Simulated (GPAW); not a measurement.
# A GW run on GeSe (Pnma) in GPAW, with inputs changed

A base run on GeSe (Pnma), then changed inputs.

Program: GPAW 26.7.0. Level of theory: PBE and many-body steps on it, plane waves. Results are calculated unless marked as measured.

Report form: the programs' logs are mostly left out.

The database entry behind the starting cell differs from later determinations by our own check (about 0.3 % short), so it need not match the best structure at ambient conditions.

### Step 1. Set-up

The structure is orthorhombic, space group Pnma (No. 62). The conventional cell has a = 10.790 Å, b = 3.820 Å, c = 4.380 Å, α = 90.00°, β = 90.00°, γ = 90.00°. Nearest to Ge lie 3 Se at 2.54 to 2.58 Å. Nearest to Se lie 3 Ge at 2.54 to 2.58 Å. Farther neighbours and most contacts between anions are not listed.

Structure file:

```cif
data_structure
_symmetry_space_group_name_H-M 'Pnma'
_symmetry_Int_Tables_number 62
_cell_length_a 10.7900
_cell_length_b 3.8200
_cell_length_c 4.3800
_cell_angle_alpha 90.000
_cell_angle_beta 90.000
_cell_angle_gamma 90.000
_cell_volume 180.53
loop_
_atom_site_label
_atom_site_type_symbol
_atom_site_symmetry_multiplicity
_atom_site_Wyckoff_symbol
_atom_site_fract_x
_atom_site_fract_y
_atom_site_fract_z
_atom_site_occupancy
Ge1 Ge 4 c 0.12100 0.75000 0.89400 1
Se1 Se 4 c 0.85200 0.75000 0.49700 1
```

The cell and positions come from the Crystallography Open Database and are kept as given unless a step says otherwise.

### Step 2. Base

This step: GPAW 26.7.0; G0W0 on PBE, plane waves, PAW.

Now the one-shot GW correction: screening in the RPA, then the self-energy of the levels asked for.

Input file run.py:

```python
import json
import numpy as np
from gpaw.mpi import world
from gpaw.response.g0w0 import G0W0

gw = G0W0('full.gpw',
    filename='gw',
    kpts=[0],
    bands=(18, 22),
    ecut=30,
    nbands=67,
    integrate_gamma='WS',
    ppa=True)
gw.calculate()
res = {mode: {k: v for k, v in r.items() if k != 'sigma_eskwn'}
       for mode, r in gw.all_results.items()}

if world.rank == 0:
    with open('result.json', 'w') as f:
        json.dump(res, f, default=lambda x: x.tolist())
```

Command:

```console
$ mpirun -n 8 gpaw python run.py
```

Run time: 46 s. Hardware: 8 MPI ranks of Intel Xeon Platinum 8259CL at 2.50GHz (Skylake/Cascade Lake), shared host; peak memory 2.7 GiB; 6.1 min of CPU time.

This step gave:

```
G0W0 gap on the points computed              : 0.9117 eV
least direct G0W0 gap on the computed points : 0.9117 eV
Z at the valence top                         : 0.7923
Z at the conduction bottom                   : 0.8016
starting gap on the mesh                     : 0.7203 eV
k of the valence top                         : 0, 0, 0
k of the conduction bottom                   : 0, 0, 0
```

The gap on the mesh goes from 0.72 eV to 0.91 eV, a correction of +0.19 eV.

### Step 3. Treatment of q = 0

Changes to run.py since step 2:

```diff
@@ -9,5 +9,5 @@
     bands=(18, 22),
-    ecut=30,
-    nbands=67,
-    integrate_gamma='WS',
+    ecut=40,
+    nbands=103,
+    integrate_gamma='sphere',
     ppa=True)
```

Command:

```console
$ mpirun -n 8 gpaw python run.py
```

The job ended after 73 s (8 MPI ranks; peak memory 3.1 GiB).

Numbers from this step:

| Item | Value |
| --- | --- |
| G0W0 gap on the points computed | 0.9908 eV |
| least direct G0W0 gap on the computed points | 0.9908 eV |
| Z at the valence top | 0.7897 |
| Z at the conduction bottom | 0.7999 |
| starting gap on the mesh | 0.7203 eV |
| k of the valence top | 0, 0, 0 |
| k of the conduction bottom | 0, 0, 0 |

Against G0W0 in GPAW (2×4×4 mesh, 67 bands, screening to 30 eV, Godby-Needs plasmon pole), the gap moves by +0.079 eV.

### Step 4. More bands than the file holds

Changes to run.py since step 3:

```diff
@@ -10,4 +10,4 @@
     ecut=40,
-    nbands=103,
-    integrate_gamma='sphere',
+    nbands=1257,
+    integrate_gamma='WS',
     ppa=True)
```

Command:

```console
$ mpirun -n 8 gpaw python run.py
```

Run time: 15 s. Hardware: 8 MPI ranks; peak memory 2.2 GiB.

The run stopped with an error after 15 s.

The program's words: AssertionError: Increase GS-nbands or decrease chi0-nbands!

The fault put into this input: more bands than the file holds.

### Step 5. Side by side

Times are wall times on 8 MPI ranks of Intel Xeon Platinum 8259CL at 2.50GHz (Skylake/Cascade Lake), shared host, good to a factor of about two.

| run | mesh | bands | screening cutoff (eV) | DFT gap (eV) | gap on the mesh (eV) | direct (eV) | time |
| --- | --- | --- | --- | --- | --- | --- | --- |
| base | 2×4×4 | 67 | 30 | 0.720 | 0.912 | 0.912 | 46 s |
| treatment of q = 0 | 2×4×4 | 103 | 40 | 0.720 | 0.991 | 0.991 | 73 s |

### Step 6. Results

```
base               : 0.912 eV
treatment of q = 0 : 0.991 eV
known limits       : not at the basis limit; no spin-orbit coupling; coarse k mesh
```

In words: Treatment of q = 0: +0.079 eV against base (keys changed: ecut_chi, nbands and integrate_gamma; the shift is their joint effect). Bands and cutoff are finite, so the gap is not at the basis limit. The miss can reach some tenths of an eV and take either sign; the mesh is an error of its own. These stock PAW sets were not made for GW; the filled d or f shell of Ge and Se lies in the frozen core, which bears on start and correction. In the G0W0 runs levels were corrected at 1 k point alone, so a gap called «on the mesh» is the least over those, and an edge elsewhere would be missed. A denser mesh or path gives a starting gap of 0.63 eV: the GW mesh misses a band edge, so its gaps are not the fundamental one. The 2×4×4 mesh is coarse for this cell, which bears on the long-range parts of exchange and screening. The many-body steps are scalar-relativistic: spin-orbit coupling is not in them.

[Paths, hosts, dates, memory and timing lines, banners, echoed tables and standing remarks are left out of the program output.]

[Logs are printed without paths, hosts, clocks, repeated set-up lines and the standing remarks that a program may print on its own settings, such as how far it seeks lower states.]

[Runs of the session that timed out or met a known fault of the program may be left out.]

[Hosts, paths, dates, database ids (printed as entryN), source tags and the programs' standing remarks are cut or masked in the printed files.]
